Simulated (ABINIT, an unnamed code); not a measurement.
# A GW chain in ABINIT: AgBr (Fm-3m)

Aim: the G0W0 gap of AgBr (Fm-3m) on LDA, step by step.

Program: ABINIT 10.8.3. Level of theory: LDA and many-body steps on it, plane waves. Results are calculated unless marked as measured.

The database entry behind the starting cell differs from later determinations by our own check (about 0.6 % short of the room-temperature cell), so it need not match the best structure at ambient conditions.

## 1. Starting point

The structure is cubic, space group Fm-3m (No. 225). The conventional cell has a = 5.740 Å, b = 5.740 Å, c = 5.740 Å, α = 90.00°, β = 90.00°, γ = 90.00°. Nearest to Ag lie 6 Br at 2.87 Å. Nearest to Br lie 6 Ag at 2.87 Å. Farther neighbours and most contacts between anions are not listed.

Coordinates:

```cif
data_structure
_symmetry_space_group_name_H-M 'Fm-3m'
_symmetry_Int_Tables_number 225
_cell_length_a 5.7403
_cell_length_b 5.7403
_cell_length_c 5.7403
_cell_angle_alpha 90.000
_cell_angle_beta 90.000
_cell_angle_gamma 90.000
_cell_volume 189.15
loop_
_atom_site_label
_atom_site_type_symbol
_atom_site_symmetry_multiplicity
_atom_site_Wyckoff_symbol
_atom_site_fract_x
_atom_site_fract_y
_atom_site_fract_z
_atom_site_occupancy
Ag1 Ag 4 a 0.00000 0.00000 0.00000 1
Br1 Br 4 b 0.50000 0.00000 0.00000 1
```

The cell and positions come from the Crystallography Open Database and are kept as given unless a step says otherwise.

## 2. Ground state

This step: ABINIT 10.8.3; DFT, LDA, plane waves, norm-conserving pseudopotentials.

The ground-state density comes first.

The input, run.abi:

```
acell 3*1.0 Angstrom
rprim 
  -0.000000000000 2.870150000000 2.870150000000
  2.870150000000 0.000000000000 2.870150000000
  2.870150000000 2.870150000000 0.000000000000
ntypat 2
znucl 47 35
natom 2
typat 1 2
xred 
  0.000000000000 0.000000000000 0.000000000000
  0.500000000000 0.500000000000 0.500000000000
pp_dirpath "pseudos"
pseudos "Ag.upf, Br.upf"
ecut 39
ngkpt 6 6 6
nshiftk 1
shiftk 0 0 0
kptopt 1
chksymbreak 0
nband 18
occopt 1
tolvrs 1e-10
nstep 60
prtwf 0
optforces 0
optstress 0
indata_prefix "in"
outdata_prefix "out"
tmpdata_prefix "tmp"
```

The run is started by

```bash
> OMP_NUM_THREADS=1 mpirun -n 4 abinit run.abi > log
```

Numbers of over 12 decimals in the logs are rounded to 6 here.

Log:

```text
.Version 10.8.3 of ABINIT. v10.8.2 released Aug 2026.

 Symmetries : space group Fm -3 m (#225); Bravais cF (face-center cubic)
================================================================================
 Values of the parameters that define the memory need of the present run
     intxc =       0    ionmov =       0      iscf =       7    lmnmax =       6
     lnmax =       6     mgfft =      45  mpssoang =       3    mqgrid =    3001
     natom =       2  nloc_mem =       1    nspden =       1   nspinor =       1
    nsppol =       1      nsym =      48    n1xccc =    2501    ntypat =       2
    occopt =       1   xclevel =       1
-    mband =          18        mffmem =           1         mkmem =           4
       mpw =        3730          nfft =       91125          nkpt =          16
================================================================================
  Rough estimation (10% accuracy) of disk space for files :
================================================================================

--------------------------------------------------------------------------------
------------- Echo of variables that govern the present computation ------------
--------------------------------------------------------------------------------
 -outvars: echo values of preprocessed input variables --------
            acell      1.8897261259E+00  1.8897261259E+00  1.8897261259E+00 Bohr

      chksymbreak           0
             ecut      3.90000000E+01 Hartree
-          fftalg         312

              ixc       -1012
              kpt      0.00000000E+00  0.00000000E+00  0.00000000E+00
                       1.66666667E-01  0.00000000E+00  0.00000000E+00
                       3.33333333E-01  0.00000000E+00  0.00000000E+00
                       5.00000000E-01  0.00000000E+00  0.00000000E+00
                       1.66666667E-01  1.66666667E-01  0.00000000E+00
                       3.33333333E-01  1.66666667E-01  0.00000000E+00
                       5.00000000E-01  1.66666667E-01  0.00000000E+00
                      -3.33333333E-01  1.66666667E-01  0.00000000E+00
                      -1.66666667E-01  1.66666667E-01  0.00000000E+00
   [... 5 further rows ...]
                      -3.33333333E-01  3.33333333E-01  1.66666667E-01
                      -3.33333333E-01  5.00000000E-01  1.66666667E-01
         kptrlatt        6    0    0      0    6    0      0    0    6
          kptrlen      4.60224474E+01
P           mkmem           4
            natom           2
            nband          18
            ngfft          45      45      45
             nkpt          16
            nstep          60
             nsym          48
           ntypat           2
              occ      2.000000  2.000000  2.000000  2.000000  2.000000  2.000000
                       2.000000  2.000000  2.000000  2.000000  2.000000  2.000000
                       2.000000  0.000000  0.000000  0.000000  0.000000  0.000000
        optforces           0
        optstress           0
            prtwf           0
            rprim     -0.0000000000E+00  2.8701500000E+00  2.8701500000E+00
[...]
spgroup         225

           tolvrs      1.00000000E-10

             xred      0.0000000000E+00  0.0000000000E+00  0.0000000000E+00
[...]
znucl       47.00000   35.00000

================================================================================

 chkinp: Checking input parameters for consistency.

================================================================================
== DATASET  1 ==================================================================
-   mpi_nproc: 4, omp_nthreads: 1 (-1 if OMP is not activated)

--- !DatasetInfo
iteration_state: {dtset: 1, }
dimensions: {natom: 2, nkpt: 16, mband: 18, nsppol: 1, nspinor: 1, nspden: 1, mpw: 3730, }
cutoff_energies: {ecut:  39.0, pawecutdg:  -1.0, }
electrons: {nelect:   2.60000000E+01, charge:   0.00000000E+00, occopt:   1.00000000E+00, tsmear:   1.00000000E-02, }

 Real(R)+Recip(G) space primitive vectors, cartesian coordinates (Bohr,Bohr^-1):
 R(1)=  0.0000000  5.4237974  5.4237974  G(1)= -0.0921863  0.0921863  0.0921863
 R(2)=  5.4237974  0.0000000  5.4237974  G(2)=  0.0921863 -0.0921863  0.0921863
 R(3)=  5.4237974  5.4237974  0.0000000  G(3)=  0.0921863  0.0921863 -0.0921863
 Unit cell volume ucvol=  3.1910998E+02 bohr^3
 Angles (23,13,12)=  6.00000000E+01  6.00000000E+01  6.00000000E+01 degrees

 getcut: wavevector=  0.0000  0.0000  0.0000  ngfft=  45  45  45
         ecut(hartree)=     39.000   => boxcut(ratio)=   2.04050

--- Pseudopotential description ------------------------------------------------
- Ag Generated using ONCVPSP code by D. R. Hamann
- 47.00000  19.00000  180309                  znucl, zion, pspdat
12 -1012 2 -1 1484                            pspcod,pspxc,lmax,lloc,mmax
     nproj     2     2     2
  pspatm : epsatm=   27.75151743
         --- l  ekb(1:nproj) -->
[...]
pspatm: atomic psp has been read  and splines computed

- Br Generated using ONCVPSP code by D. R. Hamann
- 35.00000   7.00000  180309                  znucl, zion, pspdat
12 -1012 2 -1 1084                            pspcod,pspxc,lmax,lloc,mmax
     nproj     2     2     2
  pspatm : epsatm=   10.24179696
         --- l  ekb(1:nproj) -->
[...]
2    2.423121    0.400160
 pspatm: atomic psp has been read  and splines computed

   9.87826174E+02                                ecore*ucvol(ha*bohr**3)
--------------------------------------------------------------------------------

_setup2: Arith. and geom. avg. npw (full set) are    3711.736    3711.728

================================================================================

--- !BeginCycle
iteration_state: {dtset: 1, }
solver: {iscf: 7, nstep: 60, nline: 4, wfoptalg: 0, }
tolerances: {tolvrs: 1.00E-10, }

     iter   Etot(hartree)      deltaE(h)  residm     vres2
 ETOT  1  -170.53827831890    -1.705E+02 1.430E-01 8.242E+01
 ETOT  2  -170.78114844463    -2.429E-01 1.397E-02 2.837E+01
 ETOT  3  -170.78451958716    -3.371E-03 4.877E-04 7.656E-01
 ETOT  4  -170.78472347623    -2.039E-04 8.116E-04 1.855E-02
 ETOT  5  -170.78472489615    -1.420E-06 1.471E-03 1.037E-03
 ETOT  6  -170.78472497132    -7.517E-08 6.141E-05 4.692E-05
 ETOT  7  -170.78472497483    -3.510E-09 8.132E-05 7.233E-07
 ETOT  8  -170.78472497489    -5.420E-11 4.587E-05 6.351E-09
 ETOT  9  -170.78472497490    -1.455E-11 5.918E-05 1.002E-10
 ETOT 10  -170.78472497490     1.762E-12 3.568E-05 1.302E-13

 At SCF step   10       vres2   =  1.30E-13 < tolvrs=  1.00E-10 =>converged.

--- !ResultsGS
iteration_state: {dtset: 1, }
comment   : Summary of ground state results
lattice_vectors:
- [ -0.0000000,   5.4237974,   5.4237974, ]
- [  5.4237974,   0.0000000,   5.4237974, ]
- [  5.4237974,   5.4237974,   0.0000000, ]
lattice_lengths: [   7.67041,    7.67041,    7.67041, ]
lattice_angles: [ 60.000,  60.000,  60.000, ] # degrees, (23, 13, 12)
lattice_volume:   3.1910998E+02
convergence: {deltae:  1.762E-12, res2:  1.302E-13, residm:  3.568E-05, diffor:  0.000E+00, }
etotal    :  -1.70784725E+02
entropy   :   0.00000000E+00
fermie    :   1.71975809E-01
cartesian_stress_tensor: null
pressure_GPa: null
xred      :
- [  0.0000E+00,   0.0000E+00,   0.0000E+00, Ag]
- [  5.0000E-01,   5.0000E-01,   5.0000E-01, Br]
cartesian_forces: null
force_length_stats: {min: null, max: null, mean: null, }

 Integrated electronic density in atomic spheres:
 ------------------------------------------------
 Atom  Sphere_radius  Integrated_density
    1        2.00000         16.36935508
    2        2.00000          4.19445632
================================================================================

 ----iterations are completed or convergence reached----

 Mean square residual over all n,k,spin=   12.398E-08; max=  35.683E-06
 reduced coordinates (array xred) for    2 atoms
       0.000000000000      0.000000000000      0.000000000000
       0.500000000000      0.500000000000      0.500000000000
 rms dE/dt=  0.0000E+00; max dE/dt=  0.0000E+00; dE/dt below (all hartree)
    1       0.000000000000      0.000000000000      0.000000000000
    2       0.000000000000      0.000000000000      0.000000000000

 cartesian coordinates (angstrom) at end:
    1      0.000000     0.000000     0.000000
    2      2.870150     2.870150     2.870150
 length scales=  1.889726125908  1.889726125908  1.889726125908 bohr
              =  1.000000000000  1.000000000000  1.000000000000 angstroms
 prteigrs : about to open file out_EIG
 Fermi (or HOMO) energy (hartree) =   0.17198   Average Vxc (hartree)=  -0.38957
 Eigenvalues (hartree) for nkpt=  16  k points:
 kpt#   1, nband= 18, wtk=  0.00463, kpt=  0.0000  0.0000  0.0000 (reduced coord)
  -3.13572   -1.79769   -1.79769   -1.79769   -0.38450    0.06702    0.06702    0.06705
   0.06705    0.06705    0.10100    0.10100    0.10100    0.18573    0.53415    0.53415
   0.53415    0.57336
 prteigrs : prtvol=0 or 1, do not print more k-points.

--- !EnergyTerms
iteration_state     : {dtset: 1, }
comment             : Components of total free energy in Hartree
kinetic             :  5.75385411513840E+01
hartree             :  5.20312349845833E+01
xc                  : -2.81951116999544E+01
Ewald energy        : -1.00006610757867E+02
psp_core            :  3.09556657253842E+00
local_psp           : -1.55132432206060E+02
non_local_psp       : -1.15913019523193E-01
total_energy        : -1.70784724974900E+02
total_energy_eV     : -4.64728911620563E+03
band_energy         : -1.66779085142714E+01

== END DATASET(S) ==============================================================
================================================================================

 -outvars: echo values of variables after computation  --------
           etotal     -1.7078472497E+02
            nband          18
             nkpt          16
          spgroup         225
 [... the other variables as echoed above ...]

 Calculation completed.
```

Run time: 11 s. Hardware: 4 MPI ranks of Intel Xeon 6975P-C (Granite Rapids), shared host; peak memory 0.36 GiB.

Numbers from this step:

```yaml
total_energy: -4647.2891 eV
gap: 0.3742 eV
k_of_the_valence_top: 0.5, 0, 0
k_of_the_conduction_bottom: 0, 0, 0
least_direct_gap: 2.306 eV
```

The gap is indirect, with the least direct gap 1.93 eV higher.

(Continued in part 2 of 3.)

[Paths, hosts, dates, memory and timing lines, banners, echoed tables and standing remarks are left out of the program output.]

[Logs are printed without paths, hosts, clocks, repeated set-up lines and the standing remarks that a program may print on its own settings, such as how far it seeks lower states.]

[Runs of the session that timed out or met a known fault of the program may be left out.]

[Hosts, paths, dates, database ids (printed as entryN), source tags and the programs' standing remarks are cut or masked in the printed files.]

[G0W0 gaps are taken among the corrected bands and points alone; a level outside them can change the order at an edge.]

[Where the unnamed code stands beside ABINIT at settings called matched, ABINIT's density can come from a denser mesh and the files from another edition; pairs whose starting gaps differed by over 0.03 eV were left out, so agreement reads better than it is.]
